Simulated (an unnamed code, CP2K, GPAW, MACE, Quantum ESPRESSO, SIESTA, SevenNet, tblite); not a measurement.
# Liquid K2CO3 at 1100 K (108 atoms) in Quantum ESPRESSO

Aim: run liquid K2CO3 at 1100 K (108 atoms) in Quantum ESPRESSO and see how near its forces come to a plane-wave reference.

Program: Quantum ESPRESSO 7.5. Level of theory: the method is named at each step. Results are calculated unless marked as measured.

### Step 1. Starting point

The cell holds 108 atoms: 18 C, 54 O and 36 K. Its edges and angles: a = 12.892 Å, b = 12.892 Å, c = 12.892 Å, α = 90.0°, β = 90.0°, γ = 90.0°. 36 K+, 18 CO3 2- placed at random, at 1.93 g/cm³; overlaps pushed apart, then 10 ps at 1500 K with harmonic planar carbonate ions with charges +1 on C and -1 on O; Joung-Cheatham ions (J. Phys. Chem. B 112, 9020 (2008)); charges of ions scaled by 0.8. Snapshot after 20 ps at 1100 K and fixed volume. The starting density is a measured one. Then every atom was moved at random, 0.03 Å r.m.s. a Cartesian component.

The yardstick, on the same geometry:

- method: Kohn-Sham DFT, PBE, PAW, plane waves (unnamed code); cutoff 420 eV, Γ point, fermi-dirac smearing of 0.05 eV; PAW set soft_2
- r.m.s. force component: 2.956 eV/Å
- longest force: 14.58 eV/Å
- pressure: 6.808 GPa
- gap (highest filled to lowest empty level): 0.9416 eV
- SCF cycles: 11
- time: 43 s on 4 threads of Arm Neoverse V1, shared host
- CPU time: 2.8 min

### Step 2. PBE, sssp-1.3.0-efficiency, 60/480 Ry

Method: Kohn-Sham DFT, PBE, SSSP efficiency 1.3.0 pseudopotentials, plane waves.

Contents of pw.in:

```
&control
  calculation = 'scf'
  pseudo_dir = './pseudo'
  outdir = './tmp'
  disk_io = 'none'
  tprnfor = .true.
  tstress = .true.
/
&system
  ibrav = 0
  nat = 108
  ntyp = 3
  ecutwfc = 60
  ecutrho = 480
  nosym = .true.
  occupations = 'smearing'
  smearing = 'fd'
  degauss = 0.003675
/
&electrons
  conv_thr = 5.4e-07
  electron_maxstep = 100
  mixing_beta = 0.4
  mixing_mode = 'plain'
  diagonalization = 'david'
/
ATOMIC_SPECIES
C 12.011 C.upf
O 15.999 O.upf
K 39.098 K.upf
CELL_PARAMETERS angstrom
12.89176 0.00000 0.00000
0.00000 12.89176 0.00000
0.00000 0.00000 12.89176
ATOMIC_POSITIONS crystal
C 0.24978 0.38858 0.67045
O 0.16051 0.37626 0.71336
O 0.31426 0.32084 0.66554
O 0.27538 0.48849 0.65763
C 0.91053 0.59755 0.98354
O 0.90891 0.68140 0.01528
O 0.84200 0.56502 0.92596
O 0.99262 0.54126 0.01235
C 0.84310 0.16171 0.19160
O 0.88555 0.24649 0.17575
O 0.76469 0.15022 0.15061
O 0.86820 0.08803 0.27072
C 0.78812 0.10336 0.62075
O 0.69435 0.13126 0.62569
O 0.82471 0.03288 0.67746
O 0.85179 0.16013 0.56740
C 0.99208 0.05962 0.89052
O 0.00263 0.15771 0.88221
O 0.91272 0.02739 0.91043
O 0.07594 0.01742 0.91051
C 0.29865 0.95632 0.64086
O 0.25611 0.87454 0.63571
O 0.40667 0.95727 0.62204
O 0.25718 0.02975 0.67917
C 0.25129 0.95657 0.26241
O 0.21805 0.00012 0.18165
O 0.19466 0.88664 0.29203
O 0.33598 0.98738 0.29265
C 0.63619 0.38370 0.86879
O 0.60196 0.47378 0.84848
O 0.72876 0.36244 0.90486
O 0.57555 0.30264 0.83410
C 0.22393 0.32809 0.99957
O 0.23313 0.23567 0.01972
O 0.18055 0.39118 0.07525
O 0.25522 0.37533 0.92649
C 0.56044 0.98876 0.97685
O 0.61315 0.91809 0.93688
O 0.51350 0.03462 0.91060
O 0.55242 0.00650 0.07489
C 0.22475 0.29613 0.40144
O 0.19206 0.21823 0.43654
O 0.31885 0.31797 0.42155
O 0.16763 0.36250 0.37224
C 0.52768 0.34032 0.29189
O 0.56960 0.41992 0.25271
O 0.54845 0.30856 0.38103
O 0.46957 0.28703 0.23657
C 0.69178 0.82211 0.29474
O 0.66304 0.74577 0.23655
O 0.62689 0.88281 0.31181
O 0.79627 0.82388 0.30259
C 0.59633 0.70673 0.63113
O 0.53295 0.76337 0.59291
O 0.66582 0.74111 0.69711
O 0.60116 0.60495 0.61388
[... 48 atom lines left out ...]
K 0.53691 0.58677 0.38309
K 0.27388 0.19001 0.20269
K 0.73211 0.38293 0.10762
K 0.22259 0.18494 0.79776
K_POINTS gamma
```

Run with:

```sh
OMP_NUM_THREADS=1 pw.x -in pw.in > output.txt
```

Log:

```text
Program PWSCF
     gamma-point specific algorithms are used
     sticks:   dense  smooth     PW     G-vecs:    dense   smooth      PW
     Sum       22649   11329   2837              2567265   907497  113705
     bravais-lattice index     =            0
     lattice parameter (alat)  =      24.3619  a.u.
     unit-cell volume          =   14458.8328 (a.u.)^3
     number of atoms/cell      =          108
     number of atomic types    =            3
     number of electrons       =       720.00
     number of Kohn-Sham states=          432
     kinetic-energy cutoff     =      60.0000  Ry
     charge density cutoff     =     480.0000  Ry
     scf convergence threshold =      5.4E-07
     mixing beta               =       0.4000
     number of iterations used =            8  plain     mixing
     Exchange-correlation= SLA  PW   PBX  PBC
                           (   1   4   3   4   0   0   0)
     crystal axes: (cart. coord. in units of alat)
               a(1) = (   1.000000   0.000000   0.000000 )
               a(2) = (   0.000000   1.000000   0.000000 )
               a(3) = (   0.000000   0.000000   1.000000 )
     reciprocal axes: (cart. coord. in units 2 pi/alat)
               b(1) = (  1.000000  0.000000  0.000000 )
               b(2) = (  0.000000  1.000000  0.000000 )
               b(3) = (  0.000000  0.000000  1.000000 )
     PseudoPot. # 1 for C :
     Pseudo is Projector augmented-wave + core cor, Zval =  4.0
     PseudoPot. # 2 for O :
     Pseudo is Projector augmented-wave + core cor, Zval =  6.0
     PseudoPot. # 3 for K :
     Pseudo is Projector augmented-wave + core cor, Zval =  9.0
     atomic species   valence    mass     pseudopotential
     C                 4.00    12.01100     C ( 1.00)
     O                 6.00    15.99900     O ( 1.00)
     K                 9.00    39.09800     K ( 1.00)
     No symmetry found
   Cartesian axes
     number of k points=     1  Fermi-Dirac smearing, width (Ry)=  0.0037
                       cart. coord. in units 2pi/alat
        k(    1) = (   0.0000000   0.0000000   0.0000000), wk =   2.0000000
     Dense  grid:  1283633 G-vectors     FFT dimensions: ( 180, 180, 180)
     Smooth grid:   453749 G-vectors     FFT dimensions: ( 125, 125, 125)
     Check: negative core charge=   -0.000001
     Initial potential from superposition of free atoms
     starting charge     719.3213, renormalised to     720.0000
     Starting wfcs are  576 randomized atomic wfcs
     Self-consistent Calculation
     iteration #  1     ecut=    60.00 Ry     beta= 0.40
     total energy              =   -6649.74673045 Ry
     estimated scf accuracy    <      21.53494466 Ry
     iteration #  2     ecut=    60.00 Ry     beta= 0.40
     total energy              =   -6654.24478472 Ry
     estimated scf accuracy    <       1.25252454 Ry
     iteration #  3     ecut=    60.00 Ry     beta= 0.40
     total energy              =   -6654.31914618 Ry
     estimated scf accuracy    <       0.39308953 Ry
     iteration #  4     ecut=    60.00 Ry     beta= 0.40
     total energy              =   -6654.36075975 Ry
     estimated scf accuracy    <       0.06710381 Ry
     iteration #  5     ecut=    60.00 Ry     beta= 0.40
     total energy              =   -6654.36498943 Ry
     estimated scf accuracy    <       0.00910095 Ry
     iteration #  6     ecut=    60.00 Ry     beta= 0.40
     total energy              =   -6654.36723388 Ry
     estimated scf accuracy    <       0.00207050 Ry
     iteration #  7     ecut=    60.00 Ry     beta= 0.40
     total energy              =   -6654.36753121 Ry
     estimated scf accuracy    <       0.00026141 Ry
     iteration #  8     ecut=    60.00 Ry     beta= 0.40
     total energy              =   -6654.36759584 Ry
     estimated scf accuracy    <       0.00007927 Ry
     iteration #  9     ecut=    60.00 Ry     beta= 0.40
     total energy              =   -6654.36760971 Ry
     estimated scf accuracy    <       0.00000893 Ry
     iteration # 10     ecut=    60.00 Ry     beta= 0.40
     total energy              =   -6654.36761206 Ry
     estimated scf accuracy    <       0.00000100 Ry
     iteration # 11     ecut=    60.00 Ry     beta= 0.40
     End of self-consistent calculation
          k = 0.0000 0.0000 0.0000 ( 56853 PWs)   bands (ev):
   -27.9484 -27.6528 -27.6152 -27.6123 -27.5254 -27.3722 -27.2893 -27.2783
   -27.1902 -26.9244 -26.8994 -26.8954 -26.8879 -26.8532 -26.7736 -26.7540
   -26.7111 -26.6585 -26.6457 -26.6170 -26.6052 -26.4976 -26.4345 -26.3945
   -26.3068 -26.2752 -26.2242 -26.1487 -26.0321 -26.0296 -26.0040 -25.9560
   -25.8431 -25.6091 -25.3681 -25.3407 -20.6002 -20.4828 -20.4291 -20.0156
   -19.9806 -19.9653 -19.8024 -19.7365 -19.6220 -19.6174 -19.6144 -19.3695
   -19.2516 -19.2177 -19.0848 -19.0659 -18.6804 -18.0281 -17.1613 -17.0136
   -16.9497 -16.7360 -16.5544 -16.5506 -16.5077 -16.4192 -16.3649 -16.3453
   -16.2769 -16.1537 -16.1352 -16.1258 -16.0117 -15.9951 -15.9435 -15.8926
   -15.8575 -15.6729 -15.6713 -15.5737 -15.5677 -15.5116 -15.4488 -15.4148
   -15.4022 -15.0398 -14.8765 -14.7844 -14.6137 -14.5785 -14.4510 -14.3438
   -14.0912 -13.9620 -11.5878 -11.4757 -11.4073 -11.3656 -11.3214 -11.2677
[...]
8.2633   8.3060   8.3861   8.4101   8.4177   8.4353   8.4941   8.5044
     8.5161   8.5408   8.5921   8.6264   8.6732   8.6910   8.7146   8.7452
     8.7755   8.7807   8.8352   8.8679   8.9016   8.9527   8.9711   9.0210
     9.0502   9.0531   9.0861   9.0984   9.1472   9.1795   9.2211   9.2253
     9.2416   9.2753   9.3007   9.3500   9.3597   9.3833   9.4081   9.4280
     the Fermi energy is     4.6569 ev
!    total energy              =   -6654.36761236 Ry
     total all-electron energy =    -52856.447189 Ry
     estimated scf accuracy    <       0.00000014 Ry
     smearing contrib. (-TS)   =      -0.00001257 Ry
     internal energy E=F+TS    =   -6654.36759979 Ry
     The total energy is F=E-TS. E is the sum of the following terms:
     one-electron contribution =   -2597.05273705 Ry
     hartree contribution      =    1605.28186822 Ry
     xc contribution           =    -897.84415691 Ry
     ewald contribution        =   -2145.19863088 Ry
     one-center paw contrib.   =   -2619.55394317 Ry
     convergence has been achieved in  11 iterations
     Forces acting on atoms (cartesian axes, Ry/au):
     atom    1 type  1   force =    -0.05279927    0.17249780    0.08723991
     atom    2 type  2   force =    -0.08606689   -0.04723163   -0.01879302
     atom    3 type  2   force =     0.12731423   -0.14087699   -0.03796857
     atom    4 type  2   force =     0.02507890    0.01651963   -0.03672295
     atom    5 type  1   force =     0.11681349   -0.29312290   -0.06295141
     atom    6 type  2   force =    -0.01220795    0.48189543    0.18369325
     atom    7 type  2   force =    -0.12133025   -0.09112750   -0.10735481
     atom    8 type  2   force =     0.01245923   -0.06244521    0.01096702
     atom    9 type  1   force =     0.15730806   -0.06050240    0.27093875
     atom   10 type  2   force =     0.19510621    0.14065719    0.01244734
     atom   11 type  2   force =    -0.40860654   -0.12173840   -0.21779731
     atom   12 type  2   force =     0.03831348    0.06276015   -0.07151174
[...]
atom  104 type  3   force =     0.00669112    0.00098201    0.00266492
     atom  105 type  3   force =     0.04583996    0.02095147   -0.03560180
     atom  106 type  3   force =     0.00752301    0.00869775    0.03581247
     atom  107 type  3   force =    -0.01425540   -0.01308988    0.00377928
     atom  108 type  3   force =    -0.01537978    0.02086114   -0.00511734
     Total force =     2.113126     Total SCF correction =     0.000954
     Computing stress (Cartesian axis) and pressure
          total   stress  (Ry/bohr**3)                   (kbar)     P=       68.56
   0.00050919   0.00002542   0.00001753           74.90        3.74        2.58
   0.00002542   0.00064965  -0.00009618            3.74       95.57      -14.15
   0.00001753  -0.00009618   0.00023945            2.58      -14.15       35.22
     Message from routine punch:
     Nothing written, as per user request (disk_io='none')
```

Hardware: 1 thread of Arm Neoverse V1, shared host.

Banners, paths, timers and routine set-up lines are dropped from the logs unmarked, and long logs keep their key lines alone; longer cuts are marked.

Against the reference:

* r.m.s. force component: 3.018 eV/Å
* r.m.s. difference of force components: 70.33 meV/Å
* longest difference of force vectors: 365.8 meV/Å
* force difference over r.m.s. force: 2.379 %
* slope of forces against the reference's: 1.021
* correlation of force components: 0.9999
* gap (highest filled to lowest empty level): 0.9407 eV
* gap difference: -0.0009 eV
* pressure: 6.856 GPa
* pressure difference: 0.0482 GPa

Length of the force difference by element (eV/Å):

```
element  atoms    mean    most
      C     18   0.096    0.22
      K     36  0.0027  0.0049
      O     54    0.14    0.37
```

Levels nearest the highest filled one (eV from it): -1.11, -1.10, -1.08, -1.08, -1.06, -0.94, -0.92, -0.89, -0.82, -0.67, -0.65, 0.00, 0.94, 1.65, 1.79, 1.96, 2.07, 2.12, 2.40, 2.57, 2.66, 2.70, 2.88, 2.96.

The surroundings of O20, which has 6 bonded neighbours where the commonest count for O is 4, nearest first, numbered as they follow in the input and with coordinates relative to it.

```
atom      x      y      z  distance (Å)  bonds      Fx     Fy  Fz (eV/Å)
 O20   0.00   0.00   0.00          0.00      6    5.62  -5.02      -0.02
 C17  -1.08   0.54  -0.26          1.24      3    7.62   6.84       1.46
 O18  -0.95   1.81  -0.36          2.07      5    0.11   4.79      -2.44
 O19  -2.10   0.13   0.00          2.11      5  -12.90  -6.97       1.78
K100  -0.55  -0.41  -2.70          2.78      7    0.17   0.08      -0.55
K104   0.00  -2.81   0.05          2.81      4    0.17   0.03       0.07
 K90   2.90  -0.04   0.82          3.02      5   -0.48  -0.07       0.62
 K74  -0.71   0.35   2.94          3.05      5    0.33  -0.04      -0.16
K108   1.89   2.16  -1.45          3.22      7   -0.40   0.54      -0.13
```

Forces lie 2.4 % from the reference's.

### Step 3. Results

| Item | Value |
| --- | --- |
| force difference from the reference | QE PBE, sssp-1.3.0-efficiency, 60/480 Ry, 2.4 % |

What this shows: PBE on plane waves or a grid with other potentials, cutoffs or grids differs from the reference by 2.4 % (QE PBE, sssp-1.3.0-efficiency, 60/480 Ry) of the r.m.s. force; this holds the reference's own error, so differences of a few per cent don't tell which side is nearer the exact PBE result (QE's 60 Ry are 816 eV, against the reference's 420 eV). PBE gaps agree with the reference's 0.942 eV within 0.001 eV. The frame stands for 1100 K, but pressures are static and levels are smeared at 580 K. The network of bonds at the start is that of the classical potential that made the cell, and needn't be the one that DFT or experiment would give. The reference's stress is far from hydrostatic: its diagonal is 7.4, 9.5, 3.6 GPa, compression counted positive. The electronic-structure runs sample only Γ, in a cell whose shortest periodic width is 13 Å.

[Also dropped from logs without a mark: logging warnings of Python, and SIESTA's first energy breakdown and zero terms.]

[Logs are printed without paths, hosts, clocks, repeated set-up lines and the standing remarks that a program may print on its own settings, such as how far it seeks lower states.]

[Hosts, paths, dates, database ids (printed as entryN), source tags and the programs' standing remarks are cut or masked in the printed files.]
